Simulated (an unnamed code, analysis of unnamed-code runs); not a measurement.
# Preparing SiO2 (P3_121) as a host crystal, part 2 of 3

Aim: the runs on the perfect crystal SiO2 (P3_121) that a defect calculation needs first.

unnamed code; plane-wave PAW DFT, LDA; relaxation of the host's cell and atoms (the session's first sound run).

So far: The starting structure; Host cell relaxation; Primitive cell on a dense mesh.

## 4. Self-consistent run

This step: plane-wave PAW DFT, LDA; single point of the defect-free supercell, a test of its k-points (unnamed code).

System of this step: SiO2 (P3_121). The cell holds 72 atoms: 24 Si and 48 O. Its edges and angles: a = 9.736 Å, b = 9.736 Å, c = 10.733 Å, α = 90.0°, β = 90.0°, γ = 120.0°.

File pristine.sampling/input.yaml:

```yaml
crystal:
  lattice:
    - [9.7357570985, 0.0, 0.0]
    - [-4.8678785493, 8.4314129724, 0.0]
    - [0.0, 0.0, 10.7329615623]
  atoms:
    - { symbol: Si, position: [0.232455828, 0.0, 0.1666666666] }
    - { symbol: Si, position: [0.0, 0.232455828, 0.3333333334] }
    - { symbol: Si, position: [0.267544172, 0.267544172, 0.0] }
    - { symbol: O, position: [0.2056234429, 0.1379257271, 0.1104903888] }
    - { symbol: O, position: [0.3620742729, 0.0676977158, 0.2771570555] }
    - { symbol: O, position: [0.4323022842, 0.2943765571, 0.4438237222] }
    - { symbol: O, position: [0.1379257271, 0.2056234429, 0.3895096112] }
    - { symbol: O, position: [0.0676977158, 0.3620742729, 0.2228429445] }
    - { symbol: O, position: [0.2943765571, 0.4323022842, 0.0561762778] }
    - { symbol: Si, position: [0.232455828, 0.0, 0.6666666666] }
    - { symbol: Si, position: [0.0, 0.232455828, 0.8333333333] }
    - { symbol: Si, position: [0.267544172, 0.267544172, 0.5] }
    - { symbol: O, position: [0.2056234429, 0.1379257271, 0.6104903888] }
    - { symbol: O, position: [0.3620742729, 0.0676977158, 0.7771570555] }
    - { symbol: O, position: [0.4323022842, 0.2943765571, 0.9438237222] }
    - { symbol: O, position: [0.1379257271, 0.2056234429, 0.8895096112] }
    - { symbol: O, position: [0.0676977158, 0.3620742729, 0.7228429445] }
    - { symbol: O, position: [0.2943765571, 0.4323022842, 0.5561762778] }
    - { symbol: Si, position: [0.232455828, 0.5, 0.1666666666] }
    - { symbol: Si, position: [0.0, 0.732455828, 0.3333333334] }
    - { symbol: Si, position: [0.267544172, 0.767544172, 0.0] }
    - { symbol: O, position: [0.2056234429, 0.6379257271, 0.1104903888] }
    - { symbol: O, position: [0.3620742729, 0.5676977158, 0.2771570555] }
    - { symbol: O, position: [0.4323022842, 0.7943765571, 0.4438237222] }
    - { symbol: O, position: [0.1379257271, 0.7056234429, 0.3895096112] }
    - { symbol: O, position: [0.0676977158, 0.8620742729, 0.2228429445] }
    - { symbol: O, position: [0.2943765571, 0.9323022842, 0.0561762778] }
    - { symbol: Si, position: [0.232455828, 0.5, 0.6666666666] }
    - { symbol: Si, position: [0.0, 0.732455828, 0.8333333333] }
    - { symbol: Si, position: [0.267544172, 0.767544172, 0.5] }
    - { symbol: O, position: [0.2056234429, 0.6379257271, 0.6104903888] }
    - { symbol: O, position: [0.3620742729, 0.5676977158, 0.7771570555] }
    - { symbol: O, position: [0.4323022842, 0.7943765571, 0.9438237222] }
    - { symbol: O, position: [0.1379257271, 0.7056234429, 0.8895096112] }
    - { symbol: O, position: [0.0676977158, 0.8620742729, 0.7228429445] }
    - { symbol: O, position: [0.2943765571, 0.9323022842, 0.5561762778] }
    - { symbol: Si, position: [0.732455828, 0.0, 0.1666666666] }
    - { symbol: Si, position: [0.5, 0.232455828, 0.3333333334] }
    - { symbol: Si, position: [0.767544172, 0.267544172, 0.0] }
    - { symbol: O, position: [0.7056234429, 0.1379257271, 0.1104903888] }
    - { symbol: O, position: [0.8620742729, 0.0676977158, 0.2771570555] }
    - { symbol: O, position: [0.9323022842, 0.2943765571, 0.4438237222] }
    - { symbol: O, position: [0.6379257271, 0.2056234429, 0.3895096112] }
    - { symbol: O, position: [0.5676977158, 0.3620742729, 0.2228429445] }
    - { symbol: O, position: [0.7943765571, 0.4323022842, 0.0561762778] }
    - { symbol: Si, position: [0.732455828, 0.0, 0.6666666666] }
    - { symbol: Si, position: [0.5, 0.232455828, 0.8333333333] }
    - { symbol: Si, position: [0.767544172, 0.267544172, 0.5] }
    - { symbol: O, position: [0.7056234429, 0.1379257271, 0.6104903888] }
    - { symbol: O, position: [0.8620742729, 0.0676977158, 0.7771570555] }
    - { symbol: O, position: [0.9323022842, 0.2943765571, 0.9438237222] }
    - { symbol: O, position: [0.6379257271, 0.2056234429, 0.8895096112] }
    - { symbol: O, position: [0.5676977158, 0.3620742729, 0.7228429445] }
    - { symbol: O, position: [0.7943765571, 0.4323022842, 0.5561762778] }
    - { symbol: Si, position: [0.732455828, 0.5, 0.1666666666] }
    - { symbol: Si, position: [0.5, 0.732455828, 0.3333333334] }
    - { symbol: Si, position: [0.767544172, 0.767544172, 0.0] }
    - { symbol: O, position: [0.7056234429, 0.6379257271, 0.1104903888] }
    - { symbol: O, position: [0.8620742729, 0.5676977158, 0.2771570555] }
    - { symbol: O, position: [0.9323022842, 0.7943765571, 0.4438237222] }
    - { symbol: O, position: [0.6379257271, 0.7056234429, 0.3895096112] }
    - { symbol: O, position: [0.5676977158, 0.8620742729, 0.2228429445] }
    - { symbol: O, position: [0.7943765571, 0.9323022842, 0.0561762778] }
    - { symbol: Si, position: [0.732455828, 0.5, 0.6666666666] }
    - { symbol: Si, position: [0.5, 0.732455828, 0.8333333333] }
    - { symbol: Si, position: [0.767544172, 0.767544172, 0.5] }
    - { symbol: O, position: [0.7056234429, 0.6379257271, 0.6104903888] }
    - { symbol: O, position: [0.8620742729, 0.5676977158, 0.7771570555] }
    - { symbol: O, position: [0.9323022842, 0.7943765571, 0.9438237222] }
    - { symbol: O, position: [0.6379257271, 0.7056234429, 0.8895096112] }
    - { symbol: O, position: [0.5676977158, 0.8620742729, 0.7228429445] }
    - { symbol: O, position: [0.7943765571, 0.9323022842, 0.5561762778] }
basis:
  ecutwfc: 420
  xc_grid: 2
hamiltonian:
  xc: lda
kpoints:
  mp_grid: { grid: [1, 1, 1] }
scf:
  occupations: { method: fermi_dirac, width: 0.01 }
  max_iter: 80
```

Run with:

```console
$ dft run input.yaml --threads 4 --pin off --max-ram 7536MiB --backend cpu --events-out ev --progress --plain --runs-dir out
```

Numbers of over 12 decimals in the logs are rounded to 6 here.

Output:

```text
[...]
Crystal: 72 atoms, lattice volume = 881.028 Å³
Basis set: ecut = 420 eV, 17231 PW (Γ), exchange–correlation on 144×144×144 points (8 copies of the dense FFT grid, shifted against one another)
Bands: 264, of which v1, the nominal top of the filled ones, is band 192 counted from 1 (191 counted from 0)
Symmetry: 48 space group operations
[...]
k-points: 1
[...]
SCF iter   1: F=—  HF=-41345.659316 eV  |F-HF|=—  |Δ(HF+E_count)|=         —  Δρ=1.35e-2  dr2=1.45e0  ethr=1.77e-3  ⟨swp⟩=7.0  Hψ=1282  notcnv=0  defer=1
[...]
SCF iter   6: F=-41345.229729 eV  HF=-41345.229729 eV  |F-HF|=2.21e-7  |Δ(HF+E_count)|=   1.63e-6  Δρ=6.07e-6  dr2=2.58e-7  ethr=2.29e-10  ⟨swp⟩=3.0  Hψ=528  notcnv=0
SCF 1 converged in 6 iterations: F = -41345.229729 eV  dr2 = 2.58e-7
[...]
SCF converged after 6 iterations
Free energy (F): -41345.229729 eV
[...]
Internal energy: -41345.229729 eV  (E = F + TS)
E sigma→0 (E₀):  -41345.229729 eV
Fermi energy:    5.352186 eV
[...]
```

The job ended after 3.3 s (4 threads of Arm Neoverse V2, shared host; peak memory 0.88 GiB).

This step gave:

- energy over dense mesh: 7.76e-4 eV/atom

## 5. Defect free supercell relaxed from its symmetric sites

This cell, the one that will hold the defects, is built from the relaxed host. Its coarser k-points can move the atoms a little, so it is relaxed from the symmetric sites, as the reference for the test of stability.

This step: plane-wave PAW DFT, LDA; relaxation of the defect-free supercell from its symmetric sites (unnamed code).

pristine.symmetric/input.yaml, as its differences from pristine.sampling/input.yaml of step 4:

```diff
@@ -88 +88,12 @@
   max_iter: 80
+output:
+  forces: true
+relax:
+  f_tol: 0.01
+  max_steps: 60
+  escape_saddle: false
+checkpoint:
+  write: "../pristine.symmetric.run"
+  compress: false
+  write_wavefunctions: false
+  write_every: 100000
```

Output:

```text
[...]
Crystal: 72 atoms, lattice volume = 881.028 Å³
Basis set: ecut = 420 eV, 17231 PW (Γ), exchange–correlation on 144×144×144 points (8 copies of the dense FFT grid, shifted against one another)
Bands: 264, of which v1, the nominal top of the filled ones, is band 192 counted from 1 (191 counted from 0)
Symmetry: 48 space group operations
[...]
k-points: 1
[...]
SCF iter   1: F=—  HF=-41345.659317 eV  |F-HF|=—  |Δ(HF+E_count)|=         —  Δρ=1.35e-2  dr2=1.45e0  ethr=1.77e-3  ⟨swp⟩=7.0  Hψ=1282  notcnv=0  defer=1
[...]
SCF iter   6: F=-41345.229729 eV  HF=-41345.229729 eV  |F-HF|=2.21e-7  |Δ(HF+E_count)|=   1.63e-6  Δρ=6.08e-6  dr2=2.58e-7  ethr=6.51e-10  ⟨swp⟩=4.0  Hψ=789  notcnv=0
SCF 1 converged in 6 iterations: F = -41345.229729 eV  dr2 = 2.58e-7
[...]
relax step   1: F+E_penalty+E_count = -41345.22972906 eV  Δ(F+E_penalty+E_count) = +0.000e0 eV  max|allowed force component| = 8.802e-3 eV/Å  Δτ_max = 0.0000 Å  (6 SCF iters, dr2 threshold 2.50e-6 eV, accepted)
[...]
SCF iter   3: F=-41345.229729 eV  HF=-41345.229729 eV  |F-HF|=1.82e-10  |Δ(HF+E_count)|=   1.05e-7  Δρ=5.90e-7  dr2=2.64e-9  ethr=2.60e-11  ⟨swp⟩=3.0  Hψ=652  notcnv=0
SCF 2 converged in 3 iterations: F = -41345.229729 eV  dr2 = 2.64e-9
relax step   2: F+E_penalty+E_count = -41345.22972908 eV  Δ(F+E_penalty+E_count) = -1.769e-8 eV  max|allowed force component| = 8.781e-3 eV/Å  Δτ_max = 0.0000 Å  (3 SCF iters, accepted)
SCF converged after 3 iterations
Free energy (F): -41345.229729 eV
[...]
Internal energy: -41345.229729 eV  (E = F + TS)
E sigma→0 (E₀):  -41345.229729 eV
Fermi energy:    5.352155 eV
[...]
--- Forces (eV/Å), atoms counted from 1 ---
  atom   1  Si     0.00410075     0.00000000    -0.00000000
  atom   2  Si    -0.00205038     0.00355136    -0.00000000
  atom   3  Si    -0.00205038    -0.00355136     0.00000000
  atom   4  O     -0.00431426    -0.00276268    -0.00878137
  atom   5  O      0.00454968    -0.00235492    -0.00878137
  atom   6  O     -0.00023542     0.00511760    -0.00878137
  atom   7  O     -0.00023542    -0.00511760     0.00878137
  atom   8  O     -0.00431426     0.00276268     0.00878137
  atom   9  O      0.00454968     0.00235492     0.00878137
  atom  10  Si     0.00410075     0.00000000    -0.00000000
  atom  11  Si    -0.00205038     0.00355136    -0.00000000
  atom  12  Si    -0.00205038    -0.00355136     0.00000000
  atom  13  O     -0.00431426    -0.00276268    -0.00878137
  atom  14  O      0.00454968    -0.00235492    -0.00878137
  atom  15  O     -0.00023542     0.00511760    -0.00878137
  atom  16  O     -0.00023542    -0.00511760     0.00878137
  atom  17  O     -0.00431426     0.00276268     0.00878137
  atom  18  O      0.00454968     0.00235492     0.00878137
  atom  19  Si     0.00410075     0.00000000    -0.00000000
  atom  20  Si    -0.00205038     0.00355136    -0.00000000
  atom  21  Si    -0.00205038    -0.00355136     0.00000000
  atom  22  O     -0.00431426    -0.00276268    -0.00878137
  atom  23  O      0.00454968    -0.00235492    -0.00878137
  atom  24  O     -0.00023542     0.00511760    -0.00878137
  atom  25  O     -0.00023542    -0.00511760     0.00878137
  atom  26  O     -0.00431426     0.00276268     0.00878137
  atom  27  O      0.00454968     0.00235492     0.00878137
  atom  28  Si     0.00410075     0.00000000    -0.00000000
  atom  29  Si    -0.00205038     0.00355136    -0.00000000
  atom  30  Si    -0.00205038    -0.00355136     0.00000000
  atom  31  O     -0.00431426    -0.00276268    -0.00878137
  atom  32  O      0.00454968    -0.00235492    -0.00878137
  atom  33  O     -0.00023542     0.00511760    -0.00878137
  atom  34  O     -0.00023542    -0.00511760     0.00878137
  atom  35  O     -0.00431426     0.00276268     0.00878137
  atom  36  O      0.00454968     0.00235492     0.00878137
  atom  37  Si     0.00410075     0.00000000    -0.00000000
  atom  38  Si    -0.00205038     0.00355136    -0.00000000
  atom  39  Si    -0.00205038    -0.00355136     0.00000000
  atom  40  O     -0.00431426    -0.00276268    -0.00878137
[...]
atom  61  O     -0.00023542    -0.00511760     0.00878137
  atom  62  O     -0.00431426     0.00276268     0.00878137
  atom  63  O      0.00454968     0.00235492     0.00878137
  atom  64  Si     0.00410075     0.00000000    -0.00000000
  atom  65  Si    -0.00205038     0.00355136    -0.00000000
  atom  66  Si    -0.00205038    -0.00355136     0.00000000
  atom  67  O     -0.00431426    -0.00276268    -0.00878137
  atom  68  O      0.00454968    -0.00235492    -0.00878137
  atom  69  O     -0.00023542     0.00511760    -0.00878137
  atom  70  O     -0.00023542    -0.00511760     0.00878137
  atom  71  O     -0.00431426     0.00276268     0.00878137
  atom  72  O      0.00454968     0.00235492     0.00878137
  max |Σ_I F_I| component: 4.77e-17 eV/Å
--- Relaxed structure (2 steps of the walk, 2 accepted, 0 SCFs on fresh bases) ---
  F+E_penalty+E_count = -41345.22972908 eV   max|allowed force component| = 8.781e-3 eV/Å
  atoms:
    - { symbol: Si, position: [0.232455828, 0, 0.166667] }
    - { symbol: Si, position: [2.7755575615628914e-17, 0.232455828, 0.333333] }
    - { symbol: Si, position: [0.267544172, 0.267544172, 7.31475065700861e-17] }
    - { symbol: O, position: [0.2056234429, 0.137926, 0.110490] }
    - { symbol: O, position: [0.362074, 0.0676977158, 0.277157] }
    - { symbol: O, position: [0.432302, 0.2943765571, 0.443824] }
    - { symbol: O, position: [0.1379257271, 0.205623, 0.389510] }
    - { symbol: O, position: [0.067698, 0.3620742729, 0.222843] }
    - { symbol: O, position: [0.2943765571, 0.4323022842, 0.056176] }
    - { symbol: Si, position: [0.232455828, 0, 0.666667] }
    - { symbol: Si, position: [2.7755575615628914e-17, 0.232455828, 0.833333] }
    - { symbol: Si, position: [0.267544172, 0.267544172, 0.500000] }
    - { symbol: O, position: [0.2056234429, 0.137926, 0.610490] }
    - { symbol: O, position: [0.362074, 0.0676977158, 0.777157] }
    - { symbol: O, position: [0.432302, 0.2943765571, 0.943824] }
    - { symbol: O, position: [0.1379257271, 0.205623, 0.889510] }
    - { symbol: O, position: [0.067698, 0.3620742729, 0.722843] }
    - { symbol: O, position: [0.2943765571, 0.4323022842, 0.556176] }
    - { symbol: Si, position: [0.232455828, 0.500000, 0.166667] }
    - { symbol: Si, position: [5.551115123125783e-17, 0.732455828, 0.333333] }
    - { symbol: Si, position: [0.267544, 0.767544, 7.31475065700861e-17] }
    - { symbol: O, position: [0.205623, 0.637926, 0.110490] }
    - { symbol: O, position: [0.3620742729, 0.5676977158, 0.277157] }
    - { symbol: O, position: [0.432302, 0.794377, 0.443824] }
    - { symbol: O, position: [0.137926, 0.7056234429, 0.389510] }
    - { symbol: O, position: [0.0676977158, 0.862074, 0.222843] }
    - { symbol: O, position: [0.294377, 0.932302, 0.056176] }
    - { symbol: Si, position: [0.232455828, 0.500000, 0.666667] }
    - { symbol: Si, position: [5.551115123125783e-17, 0.732455828, 0.833333] }
    - { symbol: Si, position: [0.267544, 0.767544, 0.500000] }
    - { symbol: O, position: [0.205623, 0.637926, 0.610490] }
    - { symbol: O, position: [0.3620742729, 0.5676977158, 0.777157] }
    - { symbol: O, position: [0.432302, 0.794377, 0.943824] }
    - { symbol: O, position: [0.137926, 0.7056234429, 0.889510] }
    - { symbol: O, position: [0.0676977158, 0.862074, 0.722843] }
    - { symbol: O, position: [0.294377, 0.932302, 0.556176] }
    - { symbol: Si, position: [0.732456, 0, 0.166667] }
    - { symbol: Si, position: [0.5, 0.232455828, 0.333333] }
    - { symbol: Si, position: [0.767544172, 0.267544172, 7.31475065700861e-17] }
    - { symbol: O, position: [0.7056234429, 0.137926, 0.110490] }
    - { symbol: O, position: [0.862074, 0.067698, 0.277157] }
    - { symbol: O, position: [0.932302, 0.294377, 0.443824] }
    - { symbol: O, position: [0.637926, 0.205623, 0.389510] }
    - { symbol: O, position: [0.5676977158, 0.362074, 0.222843] }
    - { symbol: O, position: [0.794377, 0.4323022842, 0.056176] }
    - { symbol: Si, position: [0.732456, 0, 0.666667] }
    - { symbol: Si, position: [0.5, 0.232455828, 0.833333] }
    - { symbol: Si, position: [0.767544172, 0.267544172, 0.500000] }
    - { symbol: O, position: [0.7056234429, 0.137926, 0.610490] }
    - { symbol: O, position: [0.862074, 0.067698, 0.777157] }
    - { symbol: O, position: [0.932302, 0.294377, 0.943824] }
    - { symbol: O, position: [0.637926, 0.205623, 0.889510] }
    - { symbol: O, position: [0.5676977158, 0.362074, 0.722843] }
    - { symbol: O, position: [0.794377, 0.4323022842, 0.556176] }
    - { symbol: Si, position: [0.732456, 0.500000, 0.166667] }
    - { symbol: Si, position: [0.5, 0.732455828, 0.333333] }
    - { symbol: Si, position: [0.767544172, 0.767544, 7.31475065700861e-17] }
    - { symbol: O, position: [0.7056234429, 0.6379257271, 0.110490] }
    - { symbol: O, position: [0.8620742729, 0.5676977158, 0.277157] }
    - { symbol: O, position: [0.9323022842, 0.7943765571, 0.443824] }
    - { symbol: O, position: [0.6379257271, 0.7056234429, 0.389510] }
    - { symbol: O, position: [0.567698, 0.862074, 0.222843] }
    - { symbol: O, position: [0.7943765571, 0.932302, 0.056176] }
    - { symbol: Si, position: [0.732456, 0.500000, 0.666667] }
    - { symbol: Si, position: [0.5, 0.732455828, 0.833333] }
    - { symbol: Si, position: [0.767544172, 0.767544, 0.500000] }
    - { symbol: O, position: [0.7056234429, 0.6379257271, 0.610490] }
    - { symbol: O, position: [0.8620742729, 0.5676977158, 0.777157] }
    - { symbol: O, position: [0.9323022842, 0.7943765571, 0.943824] }
    - { symbol: O, position: [0.6379257271, 0.7056234429, 0.889510] }
    - { symbol: O, position: [0.567698, 0.862074, 0.722843] }
    - { symbol: O, position: [0.7943765571, 0.932302, 0.556176] }
```

Run time: 5.5 s. Hardware: 4 threads; peak memory 0.88 GiB; 20 s of CPU time.

No atom moved by 0.005 Å in the relaxation.

(Part 2 of 3 ends here.)

[Logs are printed without paths, hosts, clocks, repeated set-up lines and the standing remarks that a program may print on its own settings, such as how far it seeks lower states.]

[Hosts, paths, dates, database ids (printed as entryN), source tags and the programs' standing remarks are cut or masked in the printed files.]

[Runs of the host that timed out are not shown.]

[For some hosts the program warned that the k-mesh of the response run may be too coarse for force constants and the static dielectric constant; such warnings are not always shown.]
